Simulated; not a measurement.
# Preparing Li2O (Fm-3m) as a host crystal, part 3 of 3

Aim: the runs on the perfect crystal Li2O (Fm-3m) that a defect calculation needs first.

Plane-wave PAW DFT, PBEsol; single point of the host's primitive cell on a dense mesh; PAW set soft_1 (the session's first sound run).

So far: The structure; Primitive cell on a dense mesh; Self-consistent run; Defect free supercell relaxed from its symmetric sites.

### Step 5. Defect free supercell relaxed from displaced atoms

This step: plane-wave PAW DFT, PBEsol; relaxation of the defect-free supercell from random displacements, a test of the host's stability; PAW set soft_1.

The input, pristine.rattled/input.yaml:

```yaml
crystal:
  lattice:
    - [0.0, 6.8671892579, 6.8671892579]
    - [6.8671892579, 0.0, 6.8671892579]
    - [6.8671892579, 6.8671892579, 0.0]
  atoms:
    - { symbol: Li, position: [0.25, 0.25, 0.25] }
    - { symbol: Li, position: [0.0833333333, 0.0833333333, 0.0833333333] }
    - { symbol: O, position: [0.0, 0.0, 0.0] }
    - { symbol: Li, position: [0.25, 0.25, 0.5833333333] }
    - { symbol: Li, position: [0.0833333333, 0.0833333333, 0.4166666667] }
    - { symbol: O, position: [0.0, 0.0, 0.3333333333] }
    - { symbol: Li, position: [0.25, 0.25, 0.9166666667] }
    - { symbol: Li, position: [0.0833333333, 0.0833333333, 0.75] }
    - { symbol: O, position: [0.0, 0.0, 0.6666666667] }
    - { symbol: Li, position: [0.25, 0.5833333333, 0.25] }
    - { symbol: Li, position: [0.0833333333, 0.4166666667, 0.0833333333] }
    - { symbol: O, position: [0.0, 0.3333333333, 0.0] }
    - { symbol: Li, position: [0.25, 0.5833333333, 0.5833333333] }
    - { symbol: Li, position: [0.0833333333, 0.4166666667, 0.4166666667] }
    - { symbol: O, position: [0.0, 0.3333333333, 0.3333333333] }
    - { symbol: Li, position: [0.25, 0.5833333333, 0.9166666667] }
    - { symbol: Li, position: [0.0833333333, 0.4166666667, 0.75] }
    - { symbol: O, position: [0.0, 0.3333333333, 0.6666666667] }
    - { symbol: Li, position: [0.25, 0.9166666667, 0.25] }
    - { symbol: Li, position: [0.0833333333, 0.75, 0.0833333333] }
    - { symbol: O, position: [0.0, 0.6666666667, 0.0] }
    - { symbol: Li, position: [0.25, 0.9166666667, 0.5833333333] }
    - { symbol: Li, position: [0.0833333333, 0.75, 0.4166666667] }
    - { symbol: O, position: [0.0, 0.6666666667, 0.3333333333] }
    - { symbol: Li, position: [0.25, 0.9166666667, 0.9166666667] }
    - { symbol: Li, position: [0.0833333333, 0.75, 0.75] }
    - { symbol: O, position: [0.0, 0.6666666667, 0.6666666667] }
    - { symbol: Li, position: [0.5833333333, 0.25, 0.25] }
    - { symbol: Li, position: [0.4166666667, 0.0833333333, 0.0833333333] }
    - { symbol: O, position: [0.3333333333, 0.0, 0.0] }
    - { symbol: Li, position: [0.5833333333, 0.25, 0.5833333333] }
    - { symbol: Li, position: [0.4166666667, 0.0833333333, 0.4166666667] }
    - { symbol: O, position: [0.3333333333, 0.0, 0.3333333333] }
    - { symbol: Li, position: [0.5833333333, 0.25, 0.9166666667] }
    - { symbol: Li, position: [0.4166666667, 0.0833333333, 0.75] }
    - { symbol: O, position: [0.3333333333, 0.0, 0.6666666667] }
    - { symbol: Li, position: [0.5833333333, 0.5833333333, 0.25] }
    - { symbol: Li, position: [0.4166666667, 0.4166666667, 0.0833333333] }
    - { symbol: O, position: [0.3333333333, 0.3333333333, 0.0] }
    - { symbol: Li, position: [0.5833333333, 0.5833333333, 0.5833333333] }
    - { symbol: Li, position: [0.4166666667, 0.4166666667, 0.4166666667] }
    - { symbol: O, position: [0.3333333333, 0.3333333333, 0.3333333333] }
    - { symbol: Li, position: [0.5833333333, 0.5833333333, 0.9166666667] }
    - { symbol: Li, position: [0.4166666667, 0.4166666667, 0.75] }
    - { symbol: O, position: [0.3333333333, 0.3333333333, 0.6666666667] }
    - { symbol: Li, position: [0.5833333333, 0.9166666667, 0.25] }
    - { symbol: Li, position: [0.4166666667, 0.75, 0.0833333333] }
    - { symbol: O, position: [0.3333333333, 0.6666666667, 0.0] }
    - { symbol: Li, position: [0.5833333333, 0.9166666667, 0.5833333333] }
    - { symbol: Li, position: [0.4166666667, 0.75, 0.4166666667] }
    - { symbol: O, position: [0.3333333333, 0.6666666667, 0.3333333333] }
    - { symbol: Li, position: [0.5833333333, 0.9166666667, 0.9166666667] }
    - { symbol: Li, position: [0.4166666667, 0.75, 0.75] }
    - { symbol: O, position: [0.3333333333, 0.6666666667, 0.6666666667] }
    - { symbol: Li, position: [0.9166666667, 0.25, 0.25] }
    - { symbol: Li, position: [0.75, 0.0833333333, 0.0833333333] }
    - { symbol: O, position: [0.6666666667, 0.0, 0.0] }
    - { symbol: Li, position: [0.9166666667, 0.25, 0.5833333333] }
    - { symbol: Li, position: [0.75, 0.0833333333, 0.4166666667] }
    - { symbol: O, position: [0.6666666667, 0.0, 0.3333333333] }
    - { symbol: Li, position: [0.9166666667, 0.25, 0.9166666667] }
    - { symbol: Li, position: [0.75, 0.0833333333, 0.75] }
    - { symbol: O, position: [0.6666666667, 0.0, 0.6666666667] }
    - { symbol: Li, position: [0.9166666667, 0.5833333333, 0.25] }
    - { symbol: Li, position: [0.75, 0.4166666667, 0.0833333333] }
    - { symbol: O, position: [0.6666666667, 0.3333333333, 0.0] }
    - { symbol: Li, position: [0.9166666667, 0.5833333333, 0.5833333333] }
    - { symbol: Li, position: [0.75, 0.4166666667, 0.4166666667] }
    - { symbol: O, position: [0.6666666667, 0.3333333333, 0.3333333333] }
    - { symbol: Li, position: [0.9166666667, 0.5833333333, 0.9166666667] }
    - { symbol: Li, position: [0.75, 0.4166666667, 0.75] }
    - { symbol: O, position: [0.6666666667, 0.3333333333, 0.6666666667] }
    - { symbol: Li, position: [0.9166666667, 0.9166666667, 0.25] }
    - { symbol: Li, position: [0.75, 0.75, 0.0833333333] }
    - { symbol: O, position: [0.6666666667, 0.6666666667, 0.0] }
    - { symbol: Li, position: [0.9166666667, 0.9166666667, 0.5833333333] }
    - { symbol: Li, position: [0.75, 0.75, 0.4166666667] }
    - { symbol: O, position: [0.6666666667, 0.6666666667, 0.3333333333] }
    - { symbol: Li, position: [0.9166666667, 0.9166666667, 0.9166666667] }
    - { symbol: Li, position: [0.75, 0.75, 0.75] }
    - { symbol: O, position: [0.6666666667, 0.6666666667, 0.6666666667] }
basis:
  ecutwfc: 420
  xc_grid: 2
hamiltonian:
  xc: pbesol
  pseudopotentials: { kind: paw, paw: { folder: soft_1 }, xc_functional: pbe }
kpoints:
  mp_grid: { grid: [1, 1, 1], shift: [0.25, 0.25, 0.25] }
scf:
  occupations: { method: fermi_dirac, width: 0.01 }
  max_iter: 80
output:
  forces: true
relax:
  f_tol: 0.01
  max_steps: 120
  random_displacement: { amplitude: 0.08, seed: 1349 }
checkpoint:
  write: "../pristine.rattled.run"
  compress: false
  write_wavefunctions: false
  write_every: 100000
```

Launch:

```console
$ dft run input.yaml --threads 4 --pin off --max-ram 7536MiB --backend cpu --events-out ev --progress --plain --runs-dir out
```

Numbers of over 12 decimals in the logs are rounded to 6 here.

The log of the run:

```text
[...]
Crystal: 81 atoms, lattice volume = 647.690 Å³
Basis set: ecut = 420 eV, 12627 PW (Γ), exchange–correlation on 144×144×144 points (8 copies of the dense FFT grid, shifted against one another)
Bands: 243, of which v1, the nominal top of the filled ones, is band 162 counted from 1 (161 counted from 0)
Symmetry: 1 space group operations
k-points: 1
[...]
SCF iter   1: F=—  HF=-26183.504045 eV  |F-HF|=—  |Δ(HF+E_count)|=         —  Δρ=5.01e-2  dr2=1.09e1  ethr=3.10e-3  ⟨swp⟩=5.0  Hψ=948  notcnv=0  defer=51
[...]
SCF iter   7: F=-26184.702675 eV  HF=-26184.702675 eV  |F-HF|=2.14e-7  |Δ(HF+E_count)|=   2.75e-6  Δρ=9.92e-6  dr2=6.11e-7  ethr=7.72e-10  ⟨swp⟩=3.0  Hψ=565  notcnv=0
SCF 1 converged in 7 iterations: F = -26184.702675 eV  dr2 = 6.11e-7
[...]
relax step   1: F+E_penalty+E_count = -26184.70267454 eV  Δ(F+E_penalty+E_count) = +0.000e0 eV  max|allowed force component| = 9.898e-1 eV/Å  Δτ_max = 0.0000 Å  (7 SCF iters, dr2 threshold 2.50e-6 eV, accepted)
[... the SCF cycles and remarks between the steps are left out from here to the last step ...]
relax step   2: F+E_penalty+E_count = -26185.79951770 eV  Δ(F+E_penalty+E_count) = -1.097e0 eV  max|allowed force component| = 4.889e-1 eV/Å  Δτ_max = 0.0508 Å  (6 SCF iters, dr2 threshold 6.12e-5 eV, accepted)
relax step   3: F+E_penalty+E_count = -26186.55618040 eV  Δ(F+E_penalty+E_count) = -7.567e-1 eV  max|allowed force component| = 1.078e-2 eV/Å  Δτ_max = 0.0760 Å  (6 SCF iters, dr2 threshold 1.49e-5 eV, accepted)
relax step   4: F+E_penalty+E_count = -26186.55618065 eV  Δ(F+E_penalty+E_count) = -2.483e-7 eV  max|allowed force component| = 1.078e-2 eV/Å  Δτ_max = 0.0000 Å  (6 SCF iters, accepted)
relax step   5: F+E_penalty+E_count = -26186.54634296 eV  Δ(F+E_penalty+E_count) = +9.838e-3 eV  max|allowed force component| = 3.923e-2 eV/Å  Δτ_max = 0.0079 Å  (6 SCF iters, rejected (line search))
SCF iter   1: F=—  HF=-26186.555696 eV  |F-HF|=—  |Δ(HF+E_count)|=         —  Δρ=1.01e-3  dr2=3.59e-3  ethr=1.11e-5  ⟨swp⟩=3.0  Hψ=402  notcnv=0  defer=77
[...]
SCF iter   6: F=-26186.556645 eV  HF=-26186.556645 eV  |F-HF|=5.57e-10  |Δ(HF+E_count)|=   2.11e-9  Δρ=3.49e-7  dr2=6.44e-10  ethr=5.23e-12  ⟨swp⟩=1.0  Hψ=520  notcnv=0
SCF 6 converged in 6 iterations: F = -26186.556645 eV  dr2 = 6.44e-10
relax step   6: F+E_penalty+E_count = -26186.55664542 eV  Δ(F+E_penalty+E_count) = -4.648e-4 eV  max|allowed force component| = 4.588e-3 eV/Å  Δτ_max = 0.0027 Å  (6 SCF iters, accepted)
SCF converged after 6 iterations
Free energy (F): -26186.556645 eV
[...]
Internal energy: -26186.556645 eV  (E = F + TS)
E sigma→0 (E₀):  -26186.556645 eV
Fermi energy:    5.713566 eV
[...]
--- Forces (eV/Å), atoms counted from 1 ---
  atom   1  Li     0.00087326     0.00383545     0.00211007
  atom   2  Li     0.00232198    -0.00049202    -0.00006020
  atom   3  O     -0.00015357     0.00030834    -0.00046877
  atom   4  Li    -0.00012471     0.00390198     0.00289372
  atom   5  Li    -0.00324408    -0.00160341     0.00234419
  atom   6  O      0.00044779    -0.00088226    -0.00301592
  atom   7  Li     0.00227648    -0.00162866     0.00016493
  atom   8  Li    -0.00027586    -0.00043344     0.00185644
  atom   9  O      0.00176970     0.00220309    -0.00144943
  atom  10  Li    -0.00132340    -0.00099200     0.00065136
  atom  11  Li     0.00125069     0.00092962     0.00165751
  atom  12  O     -0.00046468     0.00171902     0.00070228
  atom  13  Li    -0.00165557    -0.00106147    -0.00131117
  atom  14  Li     0.00188515     0.00090068    -0.00020358
  atom  15  O     -0.00111876     0.00031612    -0.00036530
  atom  16  Li    -0.00063759    -0.00014064     0.00316445
  atom  17  Li     0.00023420    -0.00280718    -0.00229568
  atom  18  O     -0.00032502     0.00072004    -0.00200070
  atom  19  Li    -0.00333027     0.00257143    -0.00102314
  atom  20  Li    -0.00204696    -0.00196969    -0.00132291
  atom  21  O      0.00013492    -0.00070800     0.00034359
  atom  22  Li     0.00056250     0.00080072    -0.00271414
  atom  23  Li     0.00052662     0.00030776     0.00101065
  atom  24  O      0.00265753    -0.00080459     0.00001124
  atom  25  Li     0.00139934    -0.00226084    -0.00261038
  atom  26  Li    -0.00235200    -0.00029779    -0.00342391
  atom  27  O      0.00140941     0.00089928     0.00159691
  atom  28  Li     0.00072310     0.00007688    -0.00347700
  atom  29  Li    -0.00005048    -0.00301692    -0.00391882
  atom  30  O      0.00119073    -0.00046357     0.00268170
  atom  31  Li    -0.00057574     0.00094374    -0.00331115
  atom  32  Li    -0.00084413     0.00342748    -0.00387730
  atom  33  O      0.00369205    -0.00248989     0.00040194
  atom  34  Li     0.00096092    -0.00026958    -0.00136588
  atom  35  Li    -0.00036699     0.00259175    -0.00444612
  atom  36  O     -0.00120357    -0.00155973     0.00046225
  atom  37  Li     0.00169644    -0.00189940     0.00423272
  atom  38  Li    -0.00117336    -0.00224697     0.00014247
  atom  39  O     -0.00058304     0.00042109    -0.00106361
  atom  40  Li     0.00010327     0.00447659    -0.00134264
[...]
atom  70  Li    -0.00040067     0.00150907    -0.00186040
  atom  71  Li    -0.00088160     0.00234614     0.00095568
  atom  72  O     -0.00002837     0.00021375    -0.00041026
  atom  73  Li    -0.00206523     0.00124986     0.00047923
  atom  74  Li     0.00079000     0.00083590     0.00287785
  atom  75  O     -0.00071122     0.00004124     0.00026515
  atom  76  Li     0.00067190    -0.00015280     0.00017354
  atom  77  Li    -0.00053797    -0.00458766    -0.00116887
  atom  78  O     -0.00004648    -0.00109329    -0.00003687
  atom  79  Li    -0.00237332     0.00054698     0.00305301
  atom  80  Li    -0.00048520     0.00156779    -0.00220887
  atom  81  O      0.00118151    -0.00103259     0.00015417
  max |Σ_I F_I| component: 7.62e-6 eV/Å
--- Relaxed structure (6 steps of the walk, 5 accepted, 0 SCFs on fresh bases) ---
  F+E_penalty+E_count = -26186.55664542 eV   max|allowed force component| = 4.588e-3 eV/Å
  atoms:
    - { symbol: Li, position: [0.249786, 0.250608, 0.248498] }
    - { symbol: Li, position: [0.083469, 0.084080, 0.082010] }
    - { symbol: O, position: [8.096668010947148e-6, 0.000675, -0.001293] }
    - { symbol: Li, position: [0.249650, 0.250570, 0.581964] }
    - { symbol: Li, position: [0.083296, 0.084168, 0.415615] }
    - { symbol: O, position: [9.620895373523106e-6, 0.000699, 0.332029] }
    - { symbol: Li, position: [0.250048, 0.250412, 0.915338] }
    - { symbol: Li, position: [0.083421, 0.083905, 0.748979] }
    - { symbol: O, position: [2.682156838833803e-5, 0.000688, 0.665344] }
    - { symbol: Li, position: [0.249948, 0.583882, 0.248656] }
    - { symbol: Li, position: [0.083293, 0.417390, 0.082123] }
    - { symbol: O, position: [-2.8069875796510324e-6, 0.334029, -0.001345] }
    - { symbol: Li, position: [0.249937, 0.583962, 0.581955] }
    - { symbol: Li, position: [0.083407, 0.417510, 0.415307] }
    - { symbol: O, position: [-5.80464866098418e-6, 0.334028, 0.332016] }
    - { symbol: Li, position: [0.249772, 0.583804, 0.915458] }
    - { symbol: Li, position: [0.083610, 0.417385, 0.748854] }
    - { symbol: O, position: [9.550740046215811e-6, 0.334024, 0.665364] }
    - { symbol: Li, position: [0.249752, 0.917478, 0.248592] }
    - { symbol: Li, position: [0.083521, 0.750865, 0.082151] }
    - { symbol: O, position: [-2.1494878737648992e-5, 0.667364, -0.001307] }
    - { symbol: Li, position: [0.250093, 0.917349, 0.581736] }
    - { symbol: Li, position: [0.083452, 0.750733, 0.415453] }
    - { symbol: O, position: [5.651671582329598e-5, 0.667323, 0.332021] }
    - { symbol: Li, position: [0.250183, 0.917190, 0.915183] }
    - { symbol: Li, position: [0.083538, 0.750946, 0.748739] }
    - { symbol: O, position: [2.5429512595209758e-5, 0.667351, 0.665349] }
    - { symbol: Li, position: [0.583433, 0.250688, 0.248465] }
    - { symbol: Li, position: [0.417002, 0.084046, 0.082157] }
    - { symbol: O, position: [0.333364, 0.000655, -0.001300] }
    - { symbol: Li, position: [0.583339, 0.250756, 0.581863] }
    - { symbol: Li, position: [0.416805, 0.084390, 0.415225] }
    - { symbol: O, position: [0.333401, 0.000661, 0.331995] }
    - { symbol: Li, position: [0.583321, 0.250597, 0.915207] }
    - { symbol: Li, position: [0.416827, 0.084332, 0.748539] }
    - { symbol: O, position: [0.333336, 0.000679, 0.665352] }
    - { symbol: Li, position: [0.583232, 0.583602, 0.248813] }
    - { symbol: Li, position: [0.416800, 0.417400, 0.082203] }
    - { symbol: O, position: [0.333341, 0.333999, -0.001289] }
    - { symbol: Li, position: [0.583190, 0.584024, 0.581726] }
    - { symbol: Li, position: [0.416664, 0.417231, 0.415656] }
    - { symbol: O, position: [0.333349, 0.334020, 0.332039] }
    - { symbol: Li, position: [0.583162, 0.584045, 0.915285] }
    - { symbol: Li, position: [0.416732, 0.417461, 0.748877] }
    - { symbol: O, position: [0.333373, 0.333985, 0.665375] }
    - { symbol: Li, position: [0.583316, 0.917091, 0.248801] }
    - { symbol: Li, position: [0.416780, 0.750779, 0.082326] }
    - { symbol: O, position: [0.333342, 0.667315, -0.001275] }
    - { symbol: Li, position: [0.583051, 0.917200, 0.581969] }
    - { symbol: Li, position: [0.416740, 0.750800, 0.415289] }
    - { symbol: O, position: [0.333338, 0.667305, 0.332083] }
    - { symbol: Li, position: [0.583134, 0.917315, 0.915205] }
    - { symbol: Li, position: [0.416685, 0.750592, 0.748852] }
    - { symbol: O, position: [0.333379, 0.667319, 0.665327] }
    - { symbol: Li, position: [0.916467, 0.250469, 0.248619] }
    - { symbol: Li, position: [0.750078, 0.084066, 0.082168] }
    - { symbol: O, position: [0.666667, 0.000655, -0.001298] }
    - { symbol: Li, position: [0.916623, 0.250563, 0.582123] }
    - { symbol: Li, position: [0.749942, 0.084007, 0.415684] }
    - { symbol: O, position: [0.666687, 0.000683, 0.332027] }
    - { symbol: Li, position: [0.916531, 0.250668, 0.915175] }
    - { symbol: Li, position: [0.750144, 0.084031, 0.748788] }
    - { symbol: O, position: [0.666654, 0.000684, 0.665348] }
    - { symbol: Li, position: [0.916535, 0.584118, 0.248399] }
    - { symbol: Li, position: [0.750227, 0.417572, 0.081957] }
    - { symbol: O, position: [0.666669, 0.334033, -0.001298] }
    - { symbol: Li, position: [0.916682, 0.583728, 0.582089] }
    - { symbol: Li, position: [0.750375, 0.417373, 0.415417] }
    - { symbol: O, position: [0.666695, 0.333991, 0.332079] }
    - { symbol: Li, position: [0.916608, 0.584101, 0.915086] }
    - { symbol: Li, position: [0.749926, 0.417598, 0.748775] }
    - { symbol: O, position: [0.666703, 0.334024, 0.665364] }
    - { symbol: Li, position: [0.916510, 0.917343, 0.248629] }
    - { symbol: Li, position: [0.749893, 0.750716, 0.082179] }
    - { symbol: O, position: [0.666642, 0.667365, -0.001295] }
    - { symbol: Li, position: [0.916637, 0.917193, 0.581906] }
    - { symbol: Li, position: [0.750306, 0.750643, 0.415591] }
    - { symbol: O, position: [0.666707, 0.667306, 0.332033] }
    - { symbol: Li, position: [0.916419, 0.917159, 0.915454] }
    - { symbol: Li, position: [0.750071, 0.750885, 0.748687] }
    - { symbol: O, position: [0.666672, 0.667331, 0.665361] }
```

The job ended after 37 s (4 threads of Arm Neoverse V1, shared host; peak memory 1.2 GiB; 2.3 min of CPU time).

The steps of the relaxation:

| step | energy less that of the first step (eV) | largest force component (eV/Å) |
| --- | --- | --- |
| 1 | 0.0000 | 0.9898 |
| 2 | -1.0968 | 0.4889 |
| 3 | -1.8535 | 0.0108 |
| 4 | -1.8535 | 0.0108 |
| 5 | -1.8437 | 0.0392 |
| 6 | -1.8540 | 0.0046 |

Relaxation step 5 was tried and not accepted.

The relaxation ends 23 meV an atom lower than the displaced start, with a largest force component of 0.0046 eV/Å.

### Step 6. What came out

```
supercell relaxed in its symmetry less the displaced and relaxed one : 0.001 eV
energy an atom at one point at (¼, ¼, ¼) less that on the dense mesh : 0.004 eV
```

In words: Step 5: The energy fell by 1.854 eV from the randomly displaced start; the atoms end within 0.005 Å of the sites as typed, once the mean shift is taken out. The displaced cell ends within 0.01 eV of the symmetric one relaxed in its symmetry, so no lower structure shows in this supercell. All at zero temperature.

[Logs are printed without paths, hosts, clocks, repeated set-up lines and the standing remarks that a program may print on its own settings, such as how far it seeks lower states.]

[Hosts, paths, dates, database ids (printed as entryN), source tags and the programs' standing remarks are cut or masked in the printed files.]

[Runs of the host that timed out are not shown.]

[For some hosts the program warned that the k-mesh of the response run may be too coarse for force constants and the static dielectric constant; such warnings are not always shown.]
